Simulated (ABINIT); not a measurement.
# LiF (P6_3mc): G0W0 in ABINIT against the k mesh

Aim: move the k mesh of a G0W0 run on LiF (P6_3mc) over a wide range.

Method: LDA and many-body steps on it, plane waves, in ABINIT 10.8.3.

Report form: the programs' logs are mostly left out.

### Step 1. The structure

It takes space group P6_3mc (No. 186, hexagonal). The conventional cell has a = 3.061 Å, b = 3.061 Å, c = 4.807 Å, α = 90.00°, β = 90.00°, γ = 120.00°. Li has 4 F at 1.85 to 1.86 Å nearest. F has 4 Li at 1.85 to 1.86 Å nearest. Farther neighbours and most contacts between anions are not listed.

The cell and positions are those that the Materials Project relaxed with its own functionals (PBE, PBE+U or r2SCAN), kept fixed. This is not the form that LiF usually takes at ambient conditions.

### Step 2. Empty states on the mesh, 3×3×2 mesh, 81 bands

This step: ABINIT 10.8.3; DFT, LDA, plane waves, norm-conserving pseudopotentials.

The sums over transitions need many empty states on a uniform mesh; this step solves for them.

run.abi reads:

```
acell 3*1.0 Angstrom
rprim 
  3.060939817494 -0.000000000024 0.000000000000
  -1.530469908727 2.650851641417 0.000000000000
  0.000000000000 0.000000000000 4.807324570000
ntypat 2
znucl 3 9
natom 4
typat 1 1 2 2
xred 
  0.333333333333 0.666666666667 0.381154260000
  0.666666666667 0.333333333333 0.881154260000
  0.333333333333 0.666666666667 0.993843740000
  0.666666666667 0.333333333333 0.493843740000
pp_dirpath "pseudos"
pseudos "Li.upf, F.upf"
ecut 36
ngkpt 3 3 2
nshiftk 1
shiftk 0 0 0
kptopt 1
chksymbreak 0
irdden 1
istwfk *1
nband 81
prtvol 0
optdriver 6
gwr_task "HDIAGO"
paral_kgb 0
occopt 1
indata_prefix "in"
outdata_prefix "out"
tmpdata_prefix "tmp"
```

Launch:

```sh
OMP_NUM_THREADS=1 mpirun -n 4 abinit run.abi > log
```

Run time: 27 s. Hardware: 4 MPI ranks of Arm Neoverse V2, shared host; peak memory 1.8 GiB; 1.8 min of CPU time.

Numbers from this step:

```
gap                                                           : 7.629 eV
k of the valence top                                          : 0, 0, 0
k of the conduction bottom                                    : 0, 0, 0
least direct gap                                              : 7.629 eV
k points computed                                             : 6
lowest point of the top converged band, above the valence top : 76.2285 eV
```

On this mesh the gap is 7.629 eV.

The density comes from a self-consistent run that is not shown.

### Step 3. Empty states on the mesh, 3×3×1 mesh, 30 bands

Edit run.abi of step 2 so:

```diff
@@ -17,3 +17,3 @@
 ecut 36
-ngkpt 3 3 2
+ngkpt 3 3 1
 nshiftk 1
@@ -22,10 +22,10 @@
 chksymbreak 0
+iscf -2
 irdden 1
 istwfk *1
-nband 81
+nband 30
+nbdbuf 4
+tolwfr 1e-09
+nstep 60
 prtvol 0
-optdriver 6
-gwr_task "HDIAGO"
-paral_kgb 0
-occopt 1
 indata_prefix "in"
```

The job ended after 2.2 s (4 MPI ranks; peak memory 0.07 GiB; 8.5 s of CPU time).

Numbers from this step:

* gap: 7.629 eV
* k of the valence top: 0, 0, 0
* k of the conduction bottom: 0, 0, 0
* least direct gap: 7.629 eV
* k points computed: 3
* lowest point of the top converged band, above the valence top: 31.22 eV

On this mesh the gap is 7.629 eV.

### Step 4. Empty states on the mesh, 3×3×4 mesh, 30 bands

Edit run.abi of step 3 so:

```diff
@@ -17,3 +17,3 @@
 ecut 36
-ngkpt 3 3 1
+ngkpt 3 3 4
 nshiftk 1
```

Wall time 3.5 s (4 MPI ranks); peak memory 0.26 GiB; 14 s of CPU time.

This step gave:

```
gap                                                           : 7.629 eV
k of the valence top                                          : 0, 0, 0
k of the conduction bottom                                    : 0, 0, 0
least direct gap                                              : 7.629 eV
k points computed                                             : 9
lowest point of the top converged band, above the valence top : 31.22 eV
```

On this mesh the gap is 7.629 eV.

### Step 5. Empty states on the mesh, 6×6×4 mesh, 30 bands

Edit run.abi of step 4 so:

```diff
@@ -17,3 +17,3 @@
 ecut 36
-ngkpt 3 3 4
+ngkpt 6 6 4
 nshiftk 1
```

Elapsed: 5.4 s, on 4 MPI ranks; peak memory 0.28 GiB; 21 s of CPU time.

Numbers from this step:

* gap: 7.629 eV
* k of the valence top: 0, 0, 0
* k of the conduction bottom: 0, 0, 0
* least direct gap: 7.629 eV
* k points computed: 21
* lowest point of the top converged band, above the valence top: 30.58 eV

On this mesh the gap is 7.629 eV.

### Step 6. Screening, 3×3×1 mesh, 26 bands, screening to 106.1 eV

The RPA dielectric matrix is built and inverted for each q.

This step: RPA screening on LDA, plane waves, norm-conserving pseudopotentials.

Edit run.abi of step 5 so:

```diff
@@ -17,3 +17,3 @@
 ecut 36
-ngkpt 6 6 4
+ngkpt 3 3 1
 nshiftk 1
@@ -22,10 +22,11 @@
 chksymbreak 0
-iscf -2
-irdden 1
 istwfk *1
-nband 30
-nbdbuf 4
-tolwfr 1e-09
-nstep 60
-prtvol 0
+occopt 1
+irdwfk 1
+optdriver 3
+nband 26
+ecuteps 3.9
+inclvkb 2
+awtr 1
+symchi 1
 indata_prefix "in"
```

It took 1.8 s on 4 MPI ranks; peak memory 0.09 GiB; 7 s of CPU time.

This step gave:

```yaml
eps_infinity_with_local_fields_on_this_mesh_along_the_program_s_q_direction: 1.802
the_same_without_local_fields: 1.858
plasma_frequency: 26.59 eV
plane_waves_in_the_screening_matrix: 99
```

Local fields lower ε∞ by 3 %. On a Γ-centred mesh this coarse the value itself is usually too large, while a short band sum pulls it down.

### Step 7. 3×3×1

This step: G0W0 on LDA, plane waves, norm-conserving pseudopotentials.

Edit run.abi of step 6 so:

```diff
@@ -25,8 +25,15 @@
 irdwfk 1
-optdriver 3
+optdriver 4
 nband 26
+gwcalctyp 0
+ecutsigx 36
+symsigma 1
+nkptgw 1
+kptgw 
+  0.0000000000 0.0000000000 0.0000000000
+bdgw 
+  8 12
 ecuteps 3.9
-inclvkb 2
-awtr 1
-symchi 1
+irdscr 1
+ppmodel 1
 indata_prefix "in"
```

Run time: 1.7 s. Hardware: 4 MPI ranks; peak memory 0.09 GiB.

Numbers from this step:

```
G0W0 gap on the points computed              : 12.53 eV
starting gap on the mesh                     : 7.629 eV
k of the valence top                         : 0, 0, 0
k of the conduction bottom                   : 0, 0, 0
Z at the valence top                         : 0.822
Z at the conduction bottom                   : 0.9
least direct G0W0 gap on the computed points : 12.53 eV
```

### Step 8. Screening, 3×3×2 mesh, 26 bands, screening to 106.1 eV

This step: RPA screening on LDA, plane waves, norm-conserving pseudopotentials.

Edit run.abi of step 7 so:

```diff
@@ -17,3 +17,3 @@
 ecut 36
-ngkpt 3 3 1
+ngkpt 3 3 2
 nshiftk 1
@@ -25,15 +25,8 @@
 irdwfk 1
-optdriver 4
+optdriver 3
 nband 26
-gwcalctyp 0
-ecutsigx 36
-symsigma 1
-nkptgw 1
-kptgw 
-  0.0000000000 0.0000000000 0.0000000000
-bdgw 
-  8 12
 ecuteps 3.9
-irdscr 1
-ppmodel 1
+inclvkb 2
+awtr 1
+symchi 1
 indata_prefix "in"
```

The job ended after 2.3 s (4 MPI ranks; peak memory 0.1 GiB).

This step gave:

```yaml
eps_infinity_with_local_fields_on_this_mesh_along_the_program_s_q_direction: 1.822
the_same_without_local_fields: 1.880
plasma_frequency: 26.59 eV
plane_waves_in_the_screening_matrix: 99
```

### Step 9. 3×3×2

The self-energy is evaluated for the states that the input lists, and the levels follow from it, in one-shot runs by the linearised quasiparticle equation.

This step: G0W0 on LDA, plane waves, norm-conserving pseudopotentials.

Edit run.abi of step 8 so:

```diff
@@ -25,8 +25,15 @@
 irdwfk 1
-optdriver 3
+optdriver 4
 nband 26
+gwcalctyp 0
+ecutsigx 36
+symsigma 1
+nkptgw 1
+kptgw 
+  0.0000000000 0.0000000000 0.0000000000
+bdgw 
+  8 12
 ecuteps 3.9
-inclvkb 2
-awtr 1
-symchi 1
+irdscr 1
+ppmodel 1
 indata_prefix "in"
```

The job ended after 1.8 s (4 MPI ranks; peak memory 0.09 GiB).

Numbers from this step:

- G0W0 gap on the points computed: 12.45 eV
- starting gap on the mesh: 7.629 eV
- k of the valence top: 0, 0, 0
- k of the conduction bottom: 0, 0, 0
- Z at the valence top: 0.823
- Z at the conduction bottom: 0.901
- least direct G0W0 gap on the computed points: 12.45 eV

The gap on the mesh goes from 7.63 eV to 12.45 eV, a correction of +4.82 eV.

### Step 10. Screening, 3×3×4 mesh, 26 bands, screening to 106.1 eV

This step: RPA screening on LDA, plane waves, norm-conserving pseudopotentials.

Edit run.abi of step 9 so:

```diff
@@ -17,3 +17,3 @@
 ecut 36
-ngkpt 3 3 2
+ngkpt 3 3 4
 nshiftk 1
@@ -25,15 +25,8 @@
 irdwfk 1
-optdriver 4
+optdriver 3
 nband 26
-gwcalctyp 0
-ecutsigx 36
-symsigma 1
-nkptgw 1
-kptgw 
-  0.0000000000 0.0000000000 0.0000000000
-bdgw 
-  8 12
 ecuteps 3.9
-irdscr 1
-ppmodel 1
+inclvkb 2
+awtr 1
+symchi 1
 indata_prefix "in"
```

Elapsed: 3.1 s, on 4 MPI ranks; peak memory 0.25 GiB; 12 s of CPU time.

This step gave:

```yaml
eps_infinity_with_local_fields_on_this_mesh_along_the_program_s_q_direction: 1.826
the_same_without_local_fields: 1.884
plasma_frequency: 26.59 eV
plane_waves_in_the_screening_matrix: 99
```

### Step 11. 3×3×4

This step: G0W0 on LDA, plane waves, norm-conserving pseudopotentials.

Edit run.abi of step 10 so:

```diff
@@ -25,8 +25,15 @@
 irdwfk 1
-optdriver 3
+optdriver 4
 nband 26
+gwcalctyp 0
+ecutsigx 36
+symsigma 1
+nkptgw 1
+kptgw 
+  0.0000000000 0.0000000000 0.0000000000
+bdgw 
+  8 12
 ecuteps 3.9
-inclvkb 2
-awtr 1
-symchi 1
+irdscr 1
+ppmodel 1
 indata_prefix "in"
```

Run time: 1.9 s. Hardware: 4 MPI ranks; peak memory 0.1 GiB.

This step gave:

| Property | Result |
| --- | --- |
| G0W0 gap on the points computed | 12.32 eV |
| starting gap on the mesh | 7.629 eV |
| k of the valence top | 0, 0, 0 |
| k of the conduction bottom | 0, 0, 0 |
| least direct G0W0 gap on the computed points | 12.32 eV |

Against the run before, the gap moves by −0.135 eV.

### Step 12. Screening, 6×6×4 mesh, 26 bands, screening to 106.1 eV

This step: RPA screening on LDA, plane waves, norm-conserving pseudopotentials.

Edit run.abi of step 11 so:

```diff
@@ -17,3 +17,3 @@
 ecut 36
-ngkpt 3 3 4
+ngkpt 6 6 4
 nshiftk 1
@@ -25,15 +25,8 @@
 irdwfk 1
-optdriver 4
+optdriver 3
 nband 26
-gwcalctyp 0
-ecutsigx 36
-symsigma 1
-nkptgw 1
-kptgw 
-  0.0000000000 0.0000000000 0.0000000000
-bdgw 
-  8 12
 ecuteps 3.9
-irdscr 1
-ppmodel 1
+inclvkb 2
+awtr 1
+symchi 1
 indata_prefix "in"
```

The job ended after 13 s (4 MPI ranks; peak memory 0.59 GiB).

Numbers from this step:

```yaml
eps_infinity_with_local_fields_on_this_mesh_along_the_program_s_q_direction: 1.818
the_same_without_local_fields: 1.875
plasma_frequency: 26.59 eV
plane_waves_in_the_screening_matrix: 99
```

### Step 13. 6×6×4

This step: G0W0 on LDA, plane waves, norm-conserving pseudopotentials.

Edit run.abi of step 12 so:

```diff
@@ -25,8 +25,15 @@
 irdwfk 1
-optdriver 3
+optdriver 4
 nband 26
+gwcalctyp 0
+ecutsigx 36
+symsigma 1
+nkptgw 1
+kptgw 
+  0.0000000000 0.0000000000 0.0000000000
+bdgw 
+  8 12
 ecuteps 3.9
-inclvkb 2
-awtr 1
-symchi 1
+irdscr 1
+ppmodel 1
 indata_prefix "in"
```

The job ended after 2.3 s (4 MPI ranks; peak memory 0.15 GiB).

Numbers from this step:

```yaml
g0w0_gap_on_the_points_computed: 12.54 eV
starting_gap_on_the_mesh: 7.629 eV
k_of_the_valence_top: 0, 0, 0
k_of_the_conduction_bottom: 0, 0, 0
least_direct_g0w0_gap_on_the_computed_points: 12.54 eV
```

Against the run before, the gap moves by +0.224 eV.

### Step 14. Side by side

Times are wall times on 4 MPI ranks of Arm Neoverse V2, shared host, good to a factor of about two. A run's time includes the screening step that it read.

| run | mesh | bands | screening cutoff (eV) | DFT gap (eV) | gap on the mesh (eV) | direct (eV) | ε∞ used | time |
| --- | --- | --- | --- | --- | --- | --- | --- | --- |
| 3×3×1 | 3×3×1 | 26 | 106.1 | 7.629 | 12.531 | 12.531 | 1.80 | 3.6 s |
| 3×3×2 | 3×3×2 | 26 | 106.1 | 7.629 | 12.451 | 12.451 | 1.82 | 4.1 s |
| 3×3×4 | 3×3×4 | 26 | 106.1 | 7.629 | 12.316 | 12.316 | 1.83 | 5 s |
| 6×6×4 | 6×6×4 | 26 | 106.1 | 7.629 | 12.540 | 12.540 | 1.82 | 15 s |

### Step 15. Outcome

| Quantity | Value |
| --- | --- |
| 3×3×1 | 12.531 eV |
| 3×3×2 | 12.451 eV |
| 3×3×4 | 12.316 eV |
| 6×6×4 | 12.540 eV |
| known limits | not at the basis limit; coarse k mesh |

What this shows: The setting moved: k mesh. From 3×3×1 to 6×6×4 the gap moves by +0.01 eV, for 4.2 times the time, not steadily: it passes through 12.32 eV. The last step still moves it by +0.224 eV. Bands and screening cutoff are coupled, so a series along one setting does not show full convergence. Bands and cutoff are finite, so the gap is not at the basis limit. The miss can reach some tenths of an eV and take either sign; the mesh is an error of its own. In the G0W0 runs levels were corrected at 1 k point alone, so a gap called «on the mesh» is the least over those, and an edge elsewhere would be missed. The 3×3×1 mesh is coarse for this cell, which bears on the long-range parts of exchange and screening.

[Paths, hosts, dates, memory and timing lines, banners, echoed tables and standing remarks are left out of the program output.]

[Logs are printed without paths, hosts, clocks, repeated set-up lines and the standing remarks that a program may print on its own settings, such as how far it seeks lower states.]

[Runs of the session that timed out or met a known fault of the program may be left out.]

[Hosts, paths, dates, database ids (printed as entryN), source tags and the programs' standing remarks are cut or masked in the printed files.]

[G0W0 gaps are taken among the corrected bands and points alone; a level outside them can change the order at an edge.]

[Where the unnamed code stands beside ABINIT at settings called matched, ABINIT's density can come from a denser mesh and the files from another edition; pairs whose starting gaps differed by over 0.03 eV were left out, so agreement reads better than it is.]
